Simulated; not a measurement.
# Te2Mo (layers cut from the bulk crystal): band gap by G0W0 on PBEsol

How far does one-shot GW move the PBEsol gap of Te2Mo (layers cut from the bulk crystal)?

Program: an electronic-structure code. Level of theory: PBEsol, then G0W0 on it, plane waves, PAW. Results are calculated unless marked as measured.

## (1) The starting structure

The cell holds 3 atoms: 2 Te and 1 Mo. Its edges and angles: a = 3.518 Å, b = 3.518 Å, c = 34.400 Å, α = 90.0°, β = 90.0°, γ = 120.0°. It derives from Te2Mo. Vacuum lies along c.

Coordinates:

```cif
data_structure
_symmetry_space_group_name_H-M 'P 1'
_symmetry_Int_Tables_number 1
_cell_length_a 3.5182
_cell_length_b 3.5182
_cell_length_c 34.4000
_cell_angle_alpha 90.000
_cell_angle_beta 90.000
_cell_angle_gamma 120.000
_cell_volume 368.75
loop_
_atom_site_label
_atom_site_type_symbol
_atom_site_fract_x
_atom_site_fract_y
_atom_site_fract_z
_atom_site_occupancy
Te1 Te 0.33333 0.66667 0.44760 1
Mo2 Mo 0.66667 0.33333 0.50000 1
Te3 Te 0.33333 0.66667 0.55240 1
```

The start is a generated structure, not a measured one. In the band run's own cell and settings the largest force is 0.09 eV/Å. Spin-orbit coupling is left out unless a step names it. The default PAW set here is soft_2. Its files were made with PBE. The Coulomb interaction is cut off across the vacuum.

## (2) Relaxation

The structure is relaxed first.

This step: DFT, PBEsol-D3(BJ), plane waves, PAW.

input.yaml

```yaml
crystal:
  lattice:
    - [3.5182, 0.0, 0.0]
    - [-1.7591, 3.0468505756, 0.0]
    - [0.0, 0.0, 34.4]
  atoms:
    - { symbol: Te, position: [0.33333333, 0.66666667, 0.4475989993] }
    - { symbol: Mo, position: [0.66666667, 0.33333333, 0.5] }
    - { symbol: Te, position: [0.33333333, 0.66666667, 0.5524010007] }
  periodic: [true, true, false]
kpoints:
  mp_grid: { grid: [9, 9, 1] }
hamiltonian:
  xc: pbesol
  dispersion: d3bj
scf:
  occupations: { method: fermi_dirac, width: 0.02 }
relax:
  f_tol: 0.01
  max_steps: 100
  cell: {}
```

Started as:

```bash
$ dft run input.yaml --threads 32 --pin off --max-ram 129024MiB --backend cuda --events-out ev --progress --plain --runs-dir out --devices 1 --max-vram 157GiB  # rebuilt from the run's record
```

Numbers of over 12 decimals in the logs are rounded to 6 here.

The log of the run:

```text
The last accepted step is kept in <dir> (removed where the run ends without a failure and the disk answers)
GPUs: using 1 of 1 available (devices: 1).
Engine: dft, aarch64-unknown-linux-gnu
Pseudopotentials: kind: paw
Pseudopotential: Te, paw, valence charge 16, recommended cutoff 420 eV (normal), Te.paw
Pseudopotential: Mo, paw, valence charge 14, recommended cutoff 420 eV (normal), Mo.paw
Functional definition: PBEsol
  exchange = pbesol_x
  correlation = pbesol_c
[...]
Crystal: 3 atoms, lattice volume = 368.748 Å³
Basis set: ecut = 420 eV, 7177 PW (Γ), exchange–correlation on 48×48×480 points (8 copies of the dense FFT grid, shifted against one another)
Bands: 28, of which v1, the nominal top of the filled ones, is band 23 counted from 1 (22 counted from 0)
Symmetry: 12 space group operations
Space group: P-6m2 (ITA 187), of the structure as read, at distance tolerance 7.2e-5 Å
k-points: 12 of 81 (time reversal used)
Non-local potential: Te, projectors of the file, l = 0: 2, l = 1: 2, l = 2: 2, l = 3: 2
Non-local potential: Mo, projectors of the file, l = 0: 3, l = 1: 2, l = 2: 2, l = 3: 1
PAW form: soft (Blöchl's): semilocal exchange-correlation on the pseudo side does not see the compensation charge
PAW frozen core: Te, regenerated for the run's functional, and the local potential with it (the file was generated under x = pbe(κ = 0.804, μ = 0.219515), c = pbe(β = 0.066725))
PAW frozen core: Mo, regenerated for the run's functional, and the local potential with it (the file was generated under x = pbe(κ = 0.804, μ = 0.219515), c = pbe(β = 0.066725))
PAW one-centre angular grid: Te, 590 points (default); XC on 64 Gauss nodes
PAW one-centre angular grid: Mo, 590 points (default); XC on 64 Gauss nodes
Initial density: superposition of atomic densities (neutral atoms: chi_scale 0, normalization atom), corrected by the library's trained network
Initial wavefunctions: pseudopotential atomic-orbital guess
[...]
Functional: x = pbesol(κ = 0.804, μ = 0.123457), c = pbesol(β = 0.046)
SCF iter   1: F=—  HF=-18702.303904 eV  |F-HF|=—  |Δ(HF+E_count)|=         —  Δρ=2.56e-3  dr2=1.28e-2  ethr=1.77e-3  ⟨swp⟩=18.1  Hψ=2632  notcnv=0
preconditioner: auto → Resta (q_TF=auto, 1.929 Å⁻¹)  ε∞=2.3  [insulator: Δε(μ)=1.170 eV  Ē_g=7.314 eV  σ=0.020 eV  W_gap=1.00  n_scr=20 (ndim 8)  ℏωp=8.2 eV  f_vac=0.773  D(μ)=0.00/eV (n_scr^D=0)  ε∞_Penn≈2.3  vacuum switching on, ρ_ref=3.9e-3 e/Å³]
SCF iter   2: F=—  HF=-18702.303732 eV  |F-HF|=—  |Δ(HF+E_count)|=   1.72e-4  Δρ=1.38e-3  dr2=9.27e-3  ethr=2.78e-5  ⟨swp⟩=3.8  Hψ=895  notcnv=0  defer=12
[...]
SCF iter   8: F=-18702.305356 eV  HF=-18702.305356 eV  |F-HF|=2.46e-8  |Δ(HF+E_count)|=   3.53e-7  Δρ=1.27e-6  dr2=6.93e-9  ethr=2.17e-10  ⟨swp⟩=7.2  Hψ=1520  notcnv=0
SCF 1 converged in 8 iterations: F = -18702.305356 eV  dr2 = 6.93e-9
  greatest PAW one-centre occupation: 0.999 electrons in one spin orbital (limit 2), on the Mo atom at site 1 (counted from 0), in its partial waves of l = 0
relax step   1: F+E_penalty+E_count = -18702.30535636 eV  Δ(F+E_penalty+E_count) = +0.000e0 eV  max|allowed force component| = 2.173e-1 eV/Å  Δτ_max = 0.0000 Å  P = -2.716 N/m  Ω = 368.748 Å³  fix = [c, alpha, beta]  reactions: c -0.000 N/m  (8 SCF iters, dr2 threshold 1.00e-7 eV, accepted)
[...]
relax step   2: F+E_penalty+E_count = -18702.32478568 eV  Δ(F+E_penalty+E_count) = -1.943e-2 eV  max|allowed force component| = 5.025e-1 eV/Å  Δτ_max = 0.0150 Å  P = +1.537 N/m  Ω = 350.766 Å³  energy of the carried Pulay correction = +7.006e-4 eV  fix = [c, alpha, beta]  reactions: c +0.000 N/m  (8 SCF iters, dr2 threshold 3.00e-7 eV, accepted)
[...]
relax step   3: F+E_penalty+E_count = -18702.33877561 eV  Δ(F+E_penalty+E_count) = -1.399e-2 eV  max|allowed force component| = 1.784e-1 eV/Å  Δτ_max = 0.0464 Å  P = +0.110 N/m  Ω = 350.485 Å³  energy of the carried Pulay correction = +7.119e-4 eV  fix = [c, alpha, beta]  reactions: c +0.000 N/m  (6 SCF iters, dr2 threshold 3.00e-7 eV, accepted)
[...]
relax step   4: F+E_penalty+E_count = -18702.34212683 eV  Δ(F+E_penalty+E_count) = -3.351e-3 eV  max|allowed force component| = 7.941e-3 eV/Å  Δτ_max = 0.0190 Å  P = -0.125 N/m  Ω = 354.079 Å³  energy of the carried Pulay correction = +5.689e-4 eV  fix = [c, alpha, beta]  reactions: c -0.000 N/m  (6 SCF iters, dr2 threshold 3.00e-7 eV, accepted)
[...]
relax step   5: F+E_penalty+E_count = -18702.34222223 eV  Δ(F+E_penalty+E_count) = -9.540e-5 eV  max|allowed force component| = 9.564e-4 eV/Å  Δτ_max = 0.0007 Å  P = +0.004 N/m  Ω = 353.408 Å³  energy of the carried Pulay correction = +5.955e-4 eV  fix = [c, alpha, beta]  reactions: c +0.000 N/m  (5 SCF iters, dr2 threshold 2.12e-8 eV, accepted)
[...]
relax step   6: F+E_penalty+E_count = -18702.34162549 eV  Δ(F+E_penalty+E_count) = +5.967e-4 eV  max|allowed force component| = 1.071e-3 eV/Å  Δτ_max = 0.0000 Å  P = +0.005 N/m  Ω = 353.408 Å³  fix = [c, alpha, beta]  reactions: c +0.000 N/m  stress off target by 4.61e-3 N/m on what of the cell is left free  SCF on the basis re-selected at this cell (its energy is not comparable with the rows above)  (7 SCF iters)
basis re-selected at this cell: Δ(F+E_penalty+E_count) = +5.967e-4 eV, ΔP = +0.000 N/m vs the last step (what re-selecting the basis moved, of the pressure what is left beyond the Pulay correction that the steps carried, after the strain that the cell walked since its last selection, with what the two solves' SCF thresholds leave and, on support functions, any second-order correction that the steps lacked; it is no m [...]
SCF converged after 7 iterations
Free energy (F): -18702.341625 eV
Harris-Foulkes:  -18702.341625 eV  (|F-HF|=5.09e-11)
Internal energy: -18702.341625 eV  (E = F + TS)
E sigma→0 (E₀):  -18702.341625 eV
Fermi energy:    -4.250899 eV
--- Per-component energies (eV) ---
  E_band       = -1361.451392
  E_kinetic    = 807.215636
  E_local      = -129099.711201  (includes V_loc(G=0)·N_el)
  E_nonlocal   = -469.476773
  E_hartree    = 64373.372186
  E_xc         = -430.795910
  E_vxc        = -438.980836  (∫ρ·V_xc dr)
  E_paw        = -12314.450189  (= ΣΔE_a)
  E_vpaw       = -907.242081  (= ΣTr[D̂ρ^β])
  E_aug_tail   = -0.000308  (compensation charges beyond the density's cutoff)
  E_ewald      = 58431.625062
  E_disp       = -1.079057  (pairwise vdW)
  E_core_change = 0.958930  (= ΣΔE_core)
  E_smearing   = -0.000000  (= −TS)
  E_closure    = 0.000000  (closes the sum)
  Σ components = -18702.341625   (vs F -18702.341625, Δ=0.00e0)
--- Forces (eV/Å), atoms counted from 1 ---
  atom   1  Te     0.00000000     0.00000000    -0.00107121
  atom   2  Mo     0.00000000    -0.00000000     0.00000000
  atom   3  Te     0.00000000     0.00000000     0.00107121
  max |Σ_I F_I| component: 1.85e-17 eV/Å
--- 2D stress c σ (N/m, compression-positive) ---
        0.004612      -0.000000       0.000000
        0.000000       0.004612       0.000000
        0.000000       0.000000       0.000000
  P = ½ c Tr σ = 0.0046 N/m
--- Band table (eV; the first three rows and the last of 12) ---
[... rows of the band table ...]
  ° read free of the cell's end (the report's vacuum.weakly_bound_levels)
--- Relaxed structure (5 steps of the walk, 5 accepted, 1 SCFs on fresh bases) ---
  F+E_penalty+E_count = -18702.34162549 eV   max|allowed force component| = 1.071e-3 eV/Å   (the final SCF, on the basis selected at the relaxed cell)
  cell:  # Å, volume = 353.4082 Å³
    - [3.444243, -8.21090781029746e-18, 0.0]
    - [-1.722121, 2.982802, 0.0]
    - [0.0, 0.0, 34.4]
  atoms:
    - { symbol: Te, position: [0.333333, 0.666667, 0.447219] }
    - { symbol: Mo, position: [0.666667, 0.333333, 0.500000] }
    - { symbol: Te, position: [0.333333, 0.666667, 0.552781] }
```

Run time: 2.8 s. Hardware: 1 × NVIDIA GB200 with 32 threads of Arm Neoverse V2, shared host; peak memory 1.2 GiB.

Step by step:

```csv
step,energy less that of the first step (eV),largest force component (eV/Å),volume (Å³)
1,0.0000,0.2173,368.75
2,-0.0194,0.5025,350.77
3,-0.0334,0.1784,350.48
4,-0.0368,0.0079,354.08
5,-0.0369,0.0010,353.41
6*,-0.0363,0.0011,353.41
```

Relaxation steps marked * repeat the geometry before them on a plane-wave basis chosen anew for their cell, so energy and pressure can jump there.

The run keeps the 12 symmetry operations that it works with, so distortions that break them were not tested.

```csv
cell as run,before,after,change
a (Å),3.518,3.444,-2.1 %
b (Å),3.518,3.444,-2.1 %
```

The atoms that moved most (Å, along periodic axes as changes of fractional coordinates times the final cell, across vacuum about the mean position):

```csv
atom,dx,dy,dz,length
Te1,0.000,0.000,-0.013,0.013
Te3,0.000,0.000,0.013,0.013
```

Final coordinates:

```xyz
3
Lattice="3.4442 0.0000 0.0000 -1.7221 2.9828 0.0000 0.0000 0.0000 34.4000" Properties=species:S:1:pos:R:3
Te    0.0000    1.9885   15.3843
Mo    1.7221    0.9943   17.2000
Te    0.0000    1.9885   19.0157
```

The program's warnings for this run: band table not solved further.

## (3) Bands along the symmetry lines

Levels along a band path and on the mesh show where this functional puts the band edges.

This step: DFT, PBEsol, plane waves, PAW.

The cell differs from the one that the last finished run ended in (c 34.400 → 30.500 Å).

input.yaml

```yaml
crystal:
  lattice:
    - [3.4442427173, 0.0, 0.0]
    - [-1.7221213586, 2.98280169, 0.0]
    - [0.0, 0.0, 30.5]
  atoms:
    - { symbol: Te, position: [0.3333333333, 0.6666666667, 0.4404695171] }
    - { symbol: Mo, position: [0.6666666667, 0.3333333333, 0.5] }
    - { symbol: Te, position: [0.3333333333, 0.6666666667, 0.5595304829] }
  periodic: [true, true, false]
kpoints:
  mp_grid: { grid: [6, 6, 1] }
  band_path:
    path:
      - [0, 0, 0]
      - [0.5, 0, 0]
      - [0.3333333333333, 0.3333333333333, 0]
      - [0, 0, 0]
    npoints: 6
hamiltonian:
  xc: pbesol
scf:
  occupations: { method: fermi_dirac, width: 0.02 }
  n_extra_bands: 5
output:
  eigenvalues: true
  forces: true
  stress: true
```

The log of the run:

```text
[...]
GPUs: using 1 of 1 available (devices: 1).
[...]
device memory: the entry about to start is reckoned to put 9.3 GiB on a device that reports 182.5 GiB free (of which the cap on the GPU budget leaves the run 157.0 GiB)
GPU FFT provider: cuFFT
GPU libraries: cuBLAS 13.8.1, cuFFT 12.4.0, cuSOLVER 12.3.2
GPU matrix products: emulated (plane waves: as basis.precision tells), large ones in fixed point in workspaces of 1.00 GiB
Crystal: 3 atoms, lattice volume = 313.342 Å³
Basis set: ecut = 420 eV, 6089 PW (Γ), exchange–correlation on 48×48×432 points (8 copies of the dense FFT grid, shifted against one another)
Bands: 28, of which v1, the nominal top of the filled ones, is band 23 counted from 1 (22 counted from 0)
Symmetry: 12 space group operations
[...]
k-points: 7 of 36 (time reversal used)
[...]
GPU buffer pool allocated for 124416 grid points (all kernels)
GPU transforms: local potential and band sums: pruned to the plane-wave sphere, on 24×24×216
[...]
SCF iter   1: F=—  HF=-18701.262164 eV  |F-HF|=—  |Δ(HF+E_count)|=         —  Δρ=2.94e-3  dr2=1.64e-2  ethr=1.77e-3  ⟨swp⟩=17.1  Hψ=1507  notcnv=0
[...]
SCF iter   7: F=-18701.261047 eV  HF=-18701.261047 eV  |F-HF|=5.51e-8  |Δ(HF+E_count)|=   1.78e-6  Δρ=3.24e-6  dr2=4.52e-8  ethr=2.17e-10  ⟨swp⟩=16.3  Hψ=1317  notcnv=0
SCF 1 converged in 7 iterations: F = -18701.261047 eV  dr2 = 4.52e-8
[...]
NSCF: frozen V_eff on 19 k-points, pencils in batches of 32, up to order 124
SCF converged after 7 iterations
Free energy (F): -18701.261047 eV
[...]
Internal energy: -18701.261047 eV  (E = F + TS)
E sigma→0 (E₀):  -18701.261047 eV
Fermi energy:    -4.260688 eV
[...]
--- Forces (eV/Å), atoms counted from 1 ---
  atom   1  Te    -0.00000000    -0.00000000    -0.08864858
  atom   2  Mo    -0.00000000     0.00000000     0.00000000
  atom   3  Te    -0.00000000    -0.00000000     0.08864858
  max |Σ_I F_I| component: 2.31e-17 eV/Å
--- 2D stress c σ (N/m, compression-positive) ---
        1.757245       0.000000       0.000000
        0.000000       1.757245       0.000000
        0.000000       0.000000       0.000000
  P = ½ c Tr σ = 1.7572 N/m
--- Band table (eV; the first three rows and the last of 7) ---
[... rows of the band table ...]
  ° read free of the cell's end (the report's vacuum.weakly_bound_levels)
```

Elapsed: 1.6 s, on 1 × NVIDIA GB200 with 32 threads; peak memory 1.2 GiB; 4 s of CPU time.

Numbers from this step:

- filled bands: 23
- gap: 1.271 eV
- valence top at: K
- conduction bottom at: k = (0.167, 0.167, 0.000)
- least direct gap: 1.320 eV
- cell height: 30.50 Å
- thickness between outer atoms: 3.631 Å
- ionisation potential (top face): 4.885 eV
- electron affinity (top face): 3.614 eV

Over mesh and path the gap is 1.271 eV, from k = (0.333, 0.333, 0.000) to k = (0.167, 0.167, 0.000). The least direct gap found is 1.320 eV, at k = (0.333, 0.333, 0.000).

Electronic bands along the path, in eV, zero at the top of the highest nominally filled band:

```csv
point,band 20,band 21,band 22,band 23,band 24,band 25,band 26,band 27
Γ,-1.57,-0.76,-0.76,-0.71,3.43,3.43,3.73,3.73
halfway,-1.63,-1.26,-0.92,-0.86,1.50,2.37,2.38,3.80
M,-2.29,-1.81,-0.83,-0.09,1.65,1.89,3.41,3.89
halfway,-2.80,-2.15,-1.76,-0.17,1.59,2.24,2.43,3.90
K,-3.18,-2.94,-1.85,0.00,1.32,1.77,2.78,4.42
halfway,-2.58,-1.52,-0.85,-0.53,1.27,2.00,2.08,3.61
Γ,-1.57,-0.76,-0.76,-0.71,3.43,3.43,3.73,3.73
```

The electronic bands as a text plot (rows in eV, shown from -4.0 to 3.5 only):

```
    3.3 |+++++          ++++++++                           ++++++
    3.0 |  +++++++              ++                         ++++
    2.7 |            +++              +++++            ++++++++
    2.4 |     +++++++             ++++     ++++
    2.1 |     ++++   +++        ++++++         ++++++++++++
    1.8 |               ++++++++++    +++++++++        ++++
    1.5 |         ++++++          +++++++++++++++++
    1.1 |                                          ++++
    0.8 |
    0.5 |
    0.2 |
   -0.1 |               ***********************
   -0.4 |            ***                       ********
   -0.7 |************       **                     **************
   -1.1 |  ***    **********  **                           ****
   -1.4 |  **********           **             ****************
   -1.7 |*****    **********************   ****        ****    **
   -2.0 |            ***          **    ***                ****
   -2.3 |     ****      ********               ****
   -2.6 |                       **  **             ********
   -2.9 |                         *****************
   -3.3 |         ***           ****  *****************
   -3.6 |            ***********    **
   -3.9 |                             *****
         Γ                   M           K                      Γ
```

[end of part 1 of 2]

[Paths, hosts, dates, memory and timing lines, banners, echoed tables and standing remarks are left out of the program output.]

[Logs are printed without paths, hosts, clocks, repeated set-up lines and the standing remarks that a program may print on its own settings, such as how far it seeks lower states.]

[Runs of the session that timed out or met a known fault of the program may be left out.]

[Cells called generated may have been cut or substituted from an entry of the Crystallography Open Database or the Materials Project.]

[Hosts, paths, dates, database ids (printed as entryN), source tags and the programs' standing remarks are cut or masked in the printed files.]
